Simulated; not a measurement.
# Charge state −2 of Ag_Al in AlN (P6_3mc)

Wanted: the geometry of Ag_Al at charge −2 in AlN (P6_3mc), and the states that it brings. We take a cell of 72 host atoms with 1 Al taken out and 1 Ag put in.

Calculated with an electronic-structure code; plane-wave PAW DFT, r2SCAN; relaxation and single points of a defect supercell at fixed charge in a uniform background.

**1. The starting structure**

The cell holds 72 atoms: 35 Al, 36 N and 1 Ag. Cell: a = 9.320 Å, b = 9.320 Å, c = 9.956 Å, α = 90.0°, β = 90.0°, γ = 120.0°. It derives from AlN (space group P6_3mc). Nearest the centre at fractional (0.444, 0.556, 0.500): Ag34 at 0.00 Å, N11 at 1.89 Å, N43 at 1.89 Å, N35 at 1.89 Å, N40 at 1.90 Å, Al9 at 3.07 Å, Al13 at 3.07 Å, Al41 at 3.07 Å. The cell carries charge −2.

As a file:

```xyz
72
Lattice="9.3196 0.0000 0.0000 -4.6598 8.0710 0.0000 0.0000 0.0000 9.9565" Properties=species:S:1:pos:R:3 pbc="T T T"
Al    1.5533    0.8968    2.4852
Al    0.0000    1.7936    4.9743
N     1.5533    0.8968    4.3848
N     0.0000    1.7936    1.8957
Al    1.5533    0.8968    7.4634
Al    0.0000    1.7936    9.9525
N     1.5533    0.8968    9.3631
N     0.0000    1.7936    6.8739
Al    0.0000    3.5871    2.4852
Al   -1.5533    4.4839    4.9743
N     0.0000    3.5871    4.3848
N    -1.5533    4.4839    1.8957
Al    0.0000    3.5871    7.4634
Al   -1.5533    4.4839    9.9525
N     0.0000    3.5871    9.3631
N    -1.5533    4.4839    6.8739
Al   -1.5533    6.2774    2.4852
Al   -3.1065    7.1742    4.9743
N    -1.5533    6.2774    4.3848
N    -3.1065    7.1742    1.8957
Al   -1.5533    6.2774    7.4634
Al   -3.1065    7.1742    9.9525
N    -1.5533    6.2774    9.3631
N    -3.1065    7.1742    6.8739
Al    4.6598    0.8968    2.4852
Al    3.1065    1.7936    4.9743
N     4.6598    0.8968    4.3848
N     3.1065    1.7936    1.8957
Al    4.6598    0.8968    7.4634
Al    3.1065    1.7936    9.9525
N     4.6598    0.8968    9.3631
N     3.1065    1.7936    6.8739
Al    3.1065    3.5871    2.4852
Ag    1.5533    4.4839    4.9743
N     3.1065    3.5871    4.3848
N     1.5533    4.4839    1.8957
Al    3.1065    3.5871    7.4634
Al    1.5533    4.4839    9.9525
N     3.1065    3.5871    9.3631
N     1.5533    4.4839    6.8739
Al    1.5533    6.2774    2.4852
Al    0.0000    7.1742    4.9743
N     1.5533    6.2774    4.3848
N     0.0000    7.1742    1.8957
Al    1.5533    6.2774    7.4634
Al    0.0000    7.1742    9.9525
N     1.5533    6.2774    9.3631
N     0.0000    7.1742    6.8739
Al    7.7663    0.8968    2.4852
Al    6.2130    1.7936    4.9743
N     7.7663    0.8968    4.3848
N     6.2130    1.7936    1.8957
Al    7.7663    0.8968    7.4634
Al    6.2130    1.7936    9.9525
N     7.7663    0.8968    9.3631
N     6.2130    1.7936    6.8739
Al    6.2130    3.5871    2.4852
Al    4.6598    4.4839    4.9743
N     6.2130    3.5871    4.3848
N     4.6598    4.4839    1.8957
Al    6.2130    3.5871    7.4634
Al    4.6598    4.4839    9.9525
N     6.2130    3.5871    9.3631
N     4.6598    4.4839    6.8739
Al    4.6598    6.2774    2.4852
Al    3.1065    7.1742    4.9743
N     4.6598    6.2774    4.3848
N     3.1065    7.1742    1.8957
Al    4.6598    6.2774    7.4634
Al    3.1065    7.1742    9.9525
N     4.6598    6.2774    9.3631
N     3.1065    7.1742    6.8739
```

Known beforehand: the electronic dielectric constant, (4.49, 4.49, 4.72), and the static one, (8.15, 8.15, 9.65), computed on the host (DFPT, PBEsol, on the r2SCAN cell), and a cell off the functional's own equilibrium shifts the ionic part.

The cell's shortest repeat is 9.3 Å.

**2. Geometry, r2SCAN**

Each atom starts 0.05 Å or so off its site in a random direction: a symmetric start keeps its symmetry, and would miss off-centre moves and Jahn–Teller distortions. Forces are taken at one point at (¼, ¼, ¼). The cell holds 2 electrons more than the neutral one, with a uniform background that keeps it neutral on the whole.

Contents of qm2.relax/input.yaml:

```yaml
crystal:
  lattice:
    - [9.31956554, 9.0e-08, 0.0]
    - [-4.65978284, 8.07098046, 0.0]
    - [0.0, 0.0, 9.95647772]
  atoms:
    - { symbol: Al, position: [0.22222222, 0.11111111, 0.24960167] }
    - { symbol: Al, position: [0.11111111, 0.22222222, 0.49960167] }
    - { symbol: "N", position: [0.22222222, 0.11111111, 0.44039833] }
    - { symbol: "N", position: [0.11111111, 0.22222222, 0.19039833] }
    - { symbol: Al, position: [0.22222222, 0.11111111, 0.74960167] }
    - { symbol: Al, position: [0.11111111, 0.22222222, 0.99960167] }
    - { symbol: "N", position: [0.22222222, 0.11111111, 0.94039833] }
    - { symbol: "N", position: [0.11111111, 0.22222222, 0.69039833] }
    - { symbol: Al, position: [0.22222222, 0.44444444, 0.24960167] }
    - { symbol: Al, position: [0.11111111, 0.55555556, 0.49960167] }
    - { symbol: "N", position: [0.22222222, 0.44444444, 0.44039833] }
    - { symbol: "N", position: [0.11111111, 0.55555556, 0.19039833] }
    - { symbol: Al, position: [0.22222222, 0.44444444, 0.74960167] }
    - { symbol: Al, position: [0.11111111, 0.55555556, 0.99960167] }
    - { symbol: "N", position: [0.22222222, 0.44444444, 0.94039833] }
    - { symbol: "N", position: [0.11111111, 0.55555556, 0.69039833] }
    - { symbol: Al, position: [0.22222222, 0.77777778, 0.24960167] }
    - { symbol: Al, position: [0.11111111, 0.88888889, 0.49960167] }
    - { symbol: "N", position: [0.22222222, 0.77777778, 0.44039833] }
    - { symbol: "N", position: [0.11111111, 0.88888889, 0.19039833] }
    - { symbol: Al, position: [0.22222222, 0.77777778, 0.74960167] }
    - { symbol: Al, position: [0.11111111, 0.88888889, 0.99960167] }
    - { symbol: "N", position: [0.22222222, 0.77777778, 0.94039833] }
    - { symbol: "N", position: [0.11111111, 0.88888889, 0.69039833] }
    - { symbol: Al, position: [0.55555556, 0.11111111, 0.24960167] }
    - { symbol: Al, position: [0.44444444, 0.22222222, 0.49960167] }
    - { symbol: "N", position: [0.55555556, 0.11111111, 0.44039833] }
    - { symbol: "N", position: [0.44444444, 0.22222222, 0.19039833] }
    - { symbol: Al, position: [0.55555556, 0.11111111, 0.74960167] }
    - { symbol: Al, position: [0.44444444, 0.22222222, 0.99960167] }
    - { symbol: "N", position: [0.55555556, 0.11111111, 0.94039833] }
    - { symbol: "N", position: [0.44444444, 0.22222222, 0.69039833] }
    - { symbol: Al, position: [0.55555556, 0.44444444, 0.24960167] }
    - { symbol: Ag, position: [0.44444444, 0.55555556, 0.49960167] }
    - { symbol: "N", position: [0.55555556, 0.44444444, 0.44039833] }
    - { symbol: "N", position: [0.44444444, 0.55555556, 0.19039833] }
    - { symbol: Al, position: [0.55555556, 0.44444444, 0.74960167] }
    - { symbol: Al, position: [0.44444444, 0.55555556, 0.99960167] }
    - { symbol: "N", position: [0.55555556, 0.44444444, 0.94039833] }
    - { symbol: "N", position: [0.44444444, 0.55555556, 0.69039833] }
    - { symbol: Al, position: [0.55555556, 0.77777778, 0.24960167] }
    - { symbol: Al, position: [0.44444444, 0.88888889, 0.49960167] }
    - { symbol: "N", position: [0.55555556, 0.77777778, 0.44039833] }
    - { symbol: "N", position: [0.44444444, 0.88888889, 0.19039833] }
    - { symbol: Al, position: [0.55555556, 0.77777778, 0.74960167] }
    - { symbol: Al, position: [0.44444444, 0.88888889, 0.99960167] }
    - { symbol: "N", position: [0.55555556, 0.77777778, 0.94039833] }
    - { symbol: "N", position: [0.44444444, 0.88888889, 0.69039833] }
    - { symbol: Al, position: [0.88888889, 0.11111111, 0.24960167] }
    - { symbol: Al, position: [0.77777778, 0.22222222, 0.49960167] }
    - { symbol: "N", position: [0.88888889, 0.11111111, 0.44039833] }
    - { symbol: "N", position: [0.77777778, 0.22222222, 0.19039833] }
    - { symbol: Al, position: [0.88888889, 0.11111111, 0.74960167] }
    - { symbol: Al, position: [0.77777778, 0.22222222, 0.99960167] }
    - { symbol: "N", position: [0.88888889, 0.11111111, 0.94039833] }
    - { symbol: "N", position: [0.77777778, 0.22222222, 0.69039833] }
    - { symbol: Al, position: [0.88888889, 0.44444444, 0.24960167] }
    - { symbol: Al, position: [0.77777778, 0.55555556, 0.49960167] }
    - { symbol: "N", position: [0.88888889, 0.44444444, 0.44039833] }
    - { symbol: "N", position: [0.77777778, 0.55555556, 0.19039833] }
    - { symbol: Al, position: [0.88888889, 0.44444444, 0.74960167] }
    - { symbol: Al, position: [0.77777778, 0.55555556, 0.99960167] }
    - { symbol: "N", position: [0.88888889, 0.44444444, 0.94039833] }
    - { symbol: "N", position: [0.77777778, 0.55555556, 0.69039833] }
    - { symbol: Al, position: [0.88888889, 0.77777778, 0.24960167] }
    - { symbol: Al, position: [0.77777778, 0.88888889, 0.49960167] }
    - { symbol: "N", position: [0.88888889, 0.77777778, 0.44039833] }
    - { symbol: "N", position: [0.77777778, 0.88888889, 0.19039833] }
    - { symbol: Al, position: [0.88888889, 0.77777778, 0.74960167] }
    - { symbol: Al, position: [0.77777778, 0.88888889, 0.99960167] }
    - { symbol: "N", position: [0.88888889, 0.77777778, 0.94039833] }
    - { symbol: "N", position: [0.77777778, 0.88888889, 0.69039833] }
  host:
    repeats: [3, 3, 2]
    atoms:
      - { symbol: Al, position: [0.66666667, 0.33333333, 0.49920333] }
      - { symbol: Al, position: [0.33333333, 0.66666667, 0.99920333] }
      - { symbol: "N", position: [0.66666667, 0.33333333, 0.88079667] }
      - { symbol: "N", position: [0.33333333, 0.66666667, 0.38079667] }
total_charge: -2
basis:
  ecutwfc: 500
  xc_grid: 2
hamiltonian:
  xc: r2scan
  pseudopotentials: { kind: paw, paw: { folder: soft_1 } }
kpoints:
  mp_grid: { grid: [1, 1, 1], shift: [0.25, 0.25, 0.25] }
scf:
  occupations: { method: fixed }
  max_iter: 60
output:
  forces: true
  charged_corrections:
    epsilon: [4.49, 4.49, 4.72]
    static_epsilon: [8.15, 8.15, 9.65]
    defect_position: [0.444444, 0.555556, 0.499602]
relax:
  f_tol: 0.02
  max_steps: 80
  random_displacement: { amplitude: 0.05, seed: 8274 }
checkpoint:
  write: "../qm2.relax.run"
  compress: false
  write_wavefunctions: true
  write_every: 100000
```

Started as:

```sh
$ dft run input.yaml --threads 4 --pin off --max-ram 15073MiB --backend cpu --events-out ev --progress --plain --runs-dir out
```

Numbers of over 12 decimals in the logs are rounded to 6 here.

Output:

```text
[... repeated set-up lines and file paths are left out, and long positions are rounded to six places ...]
Engine: dft, aarch64-unknown-linux-gnu
Pseudopotentials: kind: paw
Pseudopotential: Al, paw, valence charge 3, recommended cutoff 500 eV (meta_gga), soft_1/Al.paw
Pseudopotential: N, paw, valence charge 5, recommended cutoff 500 eV (meta_gga), soft_1/N.paw
Pseudopotential: Ag, paw, valence charge 19, recommended cutoff 500 eV (meta_gga), soft_1/Ag.paw
Functional definition: r2SCAN
  parameter k0 = 0.174
  parameter k1 = 0.065
  parameter a1 = 4.9479
  exchange = r2scan_x(k0 = k0, k1 = k1, a1 = a1)
  correlation = r2scan_c
Crystal: 72 atoms, lattice volume = 748.907 Å³
Basis set: ecut = 500 eV, 18913 PW (Γ), exchange–correlation on 144×144×150 points (8 copies of the dense FFT grid, shifted against one another)
Bands: 225, of which v1, the nominal top of the filled ones, is band 153 counted from 1 (152 counted from 0)
Symmetry: 1 space group operations
k-points: 1
Non-local potential: Al, projectors of the file, l = 0: 2, l = 1: 2, l = 2: 1
Non-local potential: N, projectors of the file, l = 0: 2, l = 1: 2, l = 2: 1
Non-local potential: Ag, projectors of the file, l = 0: 3, l = 1: 2, l = 2: 2, l = 3: 1
PAW form: soft (Blöchl's): semilocal exchange-correlation on the pseudo side does not see the compensation charge
PAW frozen core: Al, regenerated for the run's functional (the file was generated under x = pbe(κ = 0.804, μ = 0.219515), c = pbe(β = 0.066725))
PAW frozen core: N, regenerated for the run's functional (the file was generated under x = pbe(κ = 0.804, μ = 0.219515), c = pbe(β = 0.066725))
PAW frozen core: Ag, regenerated for the run's functional (the file was generated under x = pbe(κ = 0.804, μ = 0.219515), c = pbe(β = 0.066725))
PAW one-centre angular grid: Al, 302 points (default); XC on 160 Gauss nodes
PAW one-centre angular grid: N, 302 points (default); XC on 160 Gauss nodes
PAW one-centre angular grid: Ag, 590 points (default); XC on 160 Gauss nodes
Initial density: superposition of atomic densities (chi_scale 0.1, normalization cell, long waves kept (reshape's long-wave potential 0.29 eV rms))
Initial wavefunctions: pseudopotential atomic-orbital guess
Functional: x = r2scan, c = r2scan; τ floored in thin density (d = 2e-4 eV/Å³)
SCF iter   1: F=—  HF=-40490.783402 eV  |F-HF|=—  |Δ(HF+E_count)|=         —  Δρ=1.27e-1  dr2=1.54e2  dr2_τ=1.86e1  ethr=3.10e-3  ⟨swp⟩=5.0  Hψ=700  notcnv=0  defer=67
preconditioner: auto → Resta (q_TF=auto, 2.350 Å⁻¹)  ε∞=3.4  [insulator: Δε(μ)=4.251 eV  Ē_g=15.093 eV  n_scr=162 (ndim 8)  ℏωp=23.4 eV  f_vac=0.000  ε∞_Penn≈3.4]
SCF iter   2: F=—  HF=-40455.139246 eV  |F-HF|=—  |Δ(HF+E_count)|=    3.56e1  Δρ=4.64e-2  dr2=1.14e1  dr2_τ=3.32e0  ethr=3.10e-3  ⟨swp⟩=4.0  Hψ=551  notcnv=0  defer=66
SCF iter   3: F=—  HF=-40458.597111 eV  |F-HF|=—  |Δ(HF+E_count)|=    3.46e0  Δρ=2.35e-2  dr2=2.87e0  dr2_τ=1.56e-1  ethr=3.10e-3  ⟨swp⟩=3.0  Hψ=338  notcnv=0  defer=68
SCF iter   4: F=—  HF=-40458.964449 eV  |F-HF|=—  |Δ(HF+E_count)|=   3.67e-1  Δρ=7.68e-3  dr2=5.49e-1  dr2_τ=4.02e-2  ethr=9.39e-4  ⟨swp⟩=2.0  Hψ=281  notcnv=0  defer=69
SCF iter   5: F=—  HF=-40458.866609 eV  |F-HF|=—  |Δ(HF+E_count)|=   9.78e-2  Δρ=1.65e-3  dr2=1.43e-2  dr2_τ=1.51e-3  ethr=1.79e-4  ⟨swp⟩=2.0  Hψ=388  notcnv=0  defer=70
SCF iter   6: F=—  HF=-40458.867864 eV  |F-HF|=—  |Δ(HF+E_count)|=   1.25e-3  Δρ=5.18e-4  dr2=2.09e-3  dr2_τ=2.09e-4  ethr=4.68e-6  ⟨swp⟩=2.0  Hψ=314  notcnv=0  defer=70
SCF iter   7: F=—  HF=-40458.867250 eV  |F-HF|=—  |Δ(HF+E_count)|=   6.14e-4  Δρ=1.82e-4  dr2=2.65e-4  dr2_τ=2.05e-5  ethr=6.82e-7  ⟨swp⟩=2.0  Hψ=312  notcnv=0  defer=70
SCF iter   8: F=—  HF=-40458.867246 eV  |F-HF|=—  |Δ(HF+E_count)|=   3.60e-6  Δρ=3.85e-5  dr2=1.12e-5  dr2_τ=7.19e-7  ethr=8.67e-8  ⟨swp⟩=2.0  Hψ=307  notcnv=0  defer=70
SCF iter   9: F=-40458.867246 eV  HF=-40458.867247 eV  |F-HF|=9.62e-7  |Δ(HF+E_count)|=   2.07e-7  Δρ=1.38e-5  dr2=1.33e-6  dr2_τ=2.18e-7  ethr=3.27e-9  ⟨swp⟩=4.0  Hψ=534  notcnv=0
SCF 1 converged in 9 iterations: F = -40458.867246 eV  dr2 = 1.33e-6
  greatest PAW one-centre occupation: 1.003 electrons in one spin orbital (limit 2), on the Ag atom at site 33 (counted from 0), in its partial waves of l = 0
relax step   1: F+E_penalty+E_count = -40458.86724563 eV  Δ(F+E_penalty+E_count) = +0.000e0 eV  max|allowed force component| = 8.158e0 eV/Å  Δτ_max = 0.0000 Å  (9 SCF iters, dr2 threshold 1.00e-5 eV, accepted)
[...]
relax step   2: F+E_penalty+E_count = -40463.34695059 eV  Δ(F+E_penalty+E_count) = -4.480e0 eV  max|allowed force component| = 3.215e0 eV/Å  Δτ_max = 0.1965 Å  (6 SCF iters, dr2 threshold 1.00e-4 eV, accepted)
relax step   3: F+E_penalty+E_count = -40464.68169115 eV  Δ(F+E_penalty+E_count) = -1.335e0 eV  max|allowed force component| = 3.725e-1 eV/Å  Δτ_max = 0.2000 Å  (6 SCF iters, dr2 threshold 1.00e-4 eV, accepted)
relax step   4: F+E_penalty+E_count = -40464.70055916 eV  Δ(F+E_penalty+E_count) = -1.887e-2 eV  max|allowed force component| = 4.734e-1 eV/Å  Δτ_max = 0.1254 Å  (6 SCF iters, dr2 threshold 8.67e-6 eV, accepted)
relax step   5: F+E_penalty+E_count = -40464.73227295 eV  Δ(F+E_penalty+E_count) = -3.171e-2 eV  max|allowed force component| = 2.288e-1 eV/Å  Δτ_max = 0.0643 Å  (5 SCF iters, dr2 threshold 1.40e-5 eV, accepted)
relax step   6: F+E_penalty+E_count = -40464.67014361 eV  Δ(F+E_penalty+E_count) = +6.213e-2 eV  max|allowed force component| = 2.849e-1 eV/Å  Δτ_max = 0.0742 Å  (6 SCF iters, dr2 threshold 1.22e-5 eV, rejected (line search))
relax step   7: F+E_penalty+E_count = -40464.73756249 eV  Δ(F+E_penalty+E_count) = -5.290e-3 eV  max|allowed force component| = 4.518e-2 eV/Å  Δτ_max = 0.0268 Å  (8 SCF iters, accepted)
[...]
relax step   8: F+E_penalty+E_count = -40464.73791376 eV  Δ(F+E_penalty+E_count) = -3.513e-4 eV  max|allowed force component| = 9.203e-3 eV/Å  Δτ_max = 0.0078 Å  (6 SCF iters, accepted)
NSCF: frozen V_eff on 1 k-points
the band table was solved once a step of the walk had ended and its energy, with any forces and stress, was formed, with the checks that follow a solve (1199 applications of the Hamiltonian). They found nothing against the state; [...]
iter 1 solved again at ethr=6.59e-12 eV; its pass at ethr=3.10e-3 eV (dr2=2.02e-8 eV) is discarded
SCF iter   1: F=—  HF=-40464.737914 eV  |F-HF|=—  |Δ(HF+E_count)|=         —  Δρ=1.71e-6  dr2=1.99e-8  dr2_τ=2.73e-9  ethr=6.59e-12  ⟨swp⟩=1.0  Hψ=625  notcnv=0
SCF iter   2: F=-40464.737914 eV  HF=-40464.737914 eV  |F-HF|=8.15e-10  |Δ(HF+E_count)|=   3.00e-9  Δρ=4.87e-7  dr2=1.39e-9  dr2_τ=4.49e-10  ethr=6.49e-12  ⟨swp⟩=3.0  Hψ=535  notcnv=0
SCF 9 converged in 2 iterations: F = -40464.737914 eV  dr2 = 1.39e-9
NSCF: frozen V_eff on 1 k-points
the band table was solved once a step of the walk had ended and its energy, with any forces and stress, was formed, with the checks that follow a solve (803 applications of the Hamiltonian). They found nothing against the state; [...]
SCF converged after 2 iterations
Free energy (F): -40464.737914 eV
Harris-Foulkes:  -40464.737914 eV  (|F-HF|=8.15e-10)
Internal energy: -40464.737914 eV  (E = F + TS)
E sigma→0 (E₀):  -40464.737914 eV
Fermi energy:    8.645815 eV
--- Per-component energies (eV) ---
  E_band       = 93.984888
  E_kinetic    = 6165.858655
  E_local      = -11615.635173  (includes V_loc(G=0)·N_el)
  E_nonlocal   = 1602.923637
  E_hartree    = 4786.246075
  E_xc         = -3604.939917
  E_vxc        = -4466.305992  (∫ρ·V_xc dr)
  E_paw        = -25286.808600  (= ΣΔE_a)
  E_vpaw       = -1408.208408  (= ΣTr[D̂ρ^β])
  E_aug_tail   = 0.000526  (compensation charges beyond the density's cutoff)
  E_vtau       = 242.860549  (kinetic-family band-sum trace: ∫τ·v_τ [+ j·A + Jᵃ·Aᵃ] dr)
  E_ewald      = -12508.705693
  E_core_change = -3.677422  (= ΣΔE_core)
  E_smearing   = -0.000000  (= −TS)
  E_closure    = -0.000000  (closes the sum)
  E_deformation_potential = -34.838236  (in the stress; not in F)
  Σ components = -40464.737914   (vs F -40464.737914, Δ=0.00e0)
--- Forces (eV/Å), atoms counted from 1 ---
  atom   1  Al    -0.00270100    -0.00487690     0.00148552
  atom   2  Al     0.00436163     0.00299175     0.00010737
  [... 6 atoms left out ...]
  atom   9  Al    -0.00559062    -0.00255741    -0.00357822
  [... 1 atom left out ...]
  atom  11  N     -0.00243954    -0.00206871     0.00299485
  [... 1 atom left out ...]
  atom  13  Al     0.00083216     0.00380606    -0.00745213
  [... 20 atoms left out ...]
  atom  34  Ag    -0.00234664     0.00000627     0.00652170
  atom  35  N     -0.00241971     0.00256030     0.00009244
  [... 1 atom left out ...]
  atom  37  Al    -0.00788070     0.00258229    -0.00598282
  [... 2 atoms left out ...]
  atom  40  N      0.00709371    -0.00049775    -0.00034964
  atom  41  Al    -0.00498236     0.00135206    -0.00288906
  [... 1 atom left out ...]
  atom  43  N      0.00264546    -0.00106596     0.00048692
  [... 1 atom left out ...]
  atom  45  Al    -0.00436705    -0.00486328    -0.00779491
  [... 27 atoms left out ...]
  max |Σ_I F_I| component: 3.35e-2 eV/Å
--- Charged-cell corrections in eV (Makov–Payne, q = -2.000 e, ε = [8.150, 8.150, 9.650]) ---
  F (periodic)     = -40464.737914  (uncorrected; the corrections below are reported, never added to it)
  E_corr1          = +1.051110  (monopole, q²α_M/2ε̄L, of the cell on which ε is isotropic)
  F Makov-Payne    = -40463.686804  (F + E_corr1; no measured alignment; for a localised charge, not one spread in a band: unchecked)
  no potential alignment in this run, which stands beside a crystal: run the host's input off dft write-host-input, and read the two finished runs by dft place-levels (neither reads a slab, a wire or a sheet, whose cell leaves a vacuum)
--- Band table (eV) ---
  k-point 0: bands = ["-83.8847", "-46.5355", "-46.5346", "-46.5184", [... 217 left out ...] "18.1847", "18.2631", "18.3937", "18.4623"]
--- Relaxed structure (8 steps of the walk, 7 accepted, 0 SCFs on fresh bases) ---
  F+E_penalty+E_count = -40464.73791376 eV   max|allowed force component| = 9.203e-3 eV/Å
  atoms:
    - { symbol: Al, position: [0.222622, 0.111619, 0.249342] }
    - { symbol: Al, position: [0.111779, 0.224474, 0.497812] }
    [... 6 atoms left out ...]
    - { symbol: Al, position: [0.222267, 0.444534, 0.246444] }
    [... 1 atom left out ...]
    - { symbol: N, position: [0.190150, 0.428278, 0.427195] }
    [... 1 atom left out ...]
    - { symbol: Al, position: [0.220987, 0.443943, 0.752994] }
    [... 20 atoms left out ...]
    - { symbol: Ag, position: [0.443261, 0.557418, 0.512392] }
    - { symbol: N, position: [0.570572, 0.429905, 0.427645] }
    [... 1 atom left out ...]
    - { symbol: Al, position: [0.556551, 0.443937, 0.753022] }
    [... 2 atoms left out ...]
    - { symbol: N, position: [0.444821, 0.555598, 0.734753] }
    - { symbol: Al, position: [0.556027, 0.778274, 0.246436] }
    [... 1 atom left out ...]
    - { symbol: N, position: [0.572287, 0.810461, 0.427172] }
    [... 1 atom left out ...]
    - { symbol: Al, position: [0.556538, 0.779481, 0.752970] }
    [... 27 atoms left out ...]
```

Elapsed: 2.1 min, on 4 threads of Arm Neoverse V1, shared host; peak memory 1.7 GiB.

Step by step:

```tsv
step	energy less that of the first step (eV)	largest force component (eV/Å)
1	0.0000	8.1583
2	-4.4797	3.2152
3	-5.8144	0.3725
4	-5.8333	0.4734
5	-5.8650	0.2288
6	-5.8029	0.2849
7	-5.8703	0.0452
8	-5.8707	0.0092
```

Relaxation step 6 was tried and not accepted.

The atoms that moved most (Å, from the sites as typed, ahead of the random displacement, the mean shift of all atoms taken out):

```tsv
atom	dx	dy	dz	length
N40	0.003	-0.002	0.448	0.448
N43	0.003	0.261	-0.125	0.290
N11	-0.224	-0.133	-0.125	0.289
N35	0.207	-0.120	-0.121	0.268
Ag34	-0.020	0.013	0.134	0.136
Al38	0.000	0.000	-0.106	0.106
N47	-0.002	0.061	0.043	0.074
N15	-0.053	-0.028	0.043	0.074
```

The largest force component ends at 0.0092 eV/Å, within the tolerance of 0.02 eV/Å. The energy fell by 5.87 eV, counted from the randomly displaced start.

Neighbours of Ag34 at the end:

```tsv
atom	distance (Å)
N43	2.212
N11	2.212
N40	2.214
N35	2.223
Al45	2.992
Al13	2.993
Al37	3.015
Al42	3.075
Al10	3.076
Al66	3.098
Al2	3.100
Al58	3.114
Al26	3.115
```

[end of part 1 of 2]

[Logs are printed without paths, hosts, clocks, repeated set-up lines and the standing remarks that a program may print on its own settings, such as how far it seeks lower states.]

[Hosts, paths, dates, database ids (printed as entryN), source tags and the programs' standing remarks are cut or masked in the printed files.]

[A defect's name tells the site on which it was built; relaxed atoms can leave that site.]

[For some hosts the program warned that the k-mesh of the response run may be too coarse for force constants and the static dielectric constant; such warnings are not shown here.]
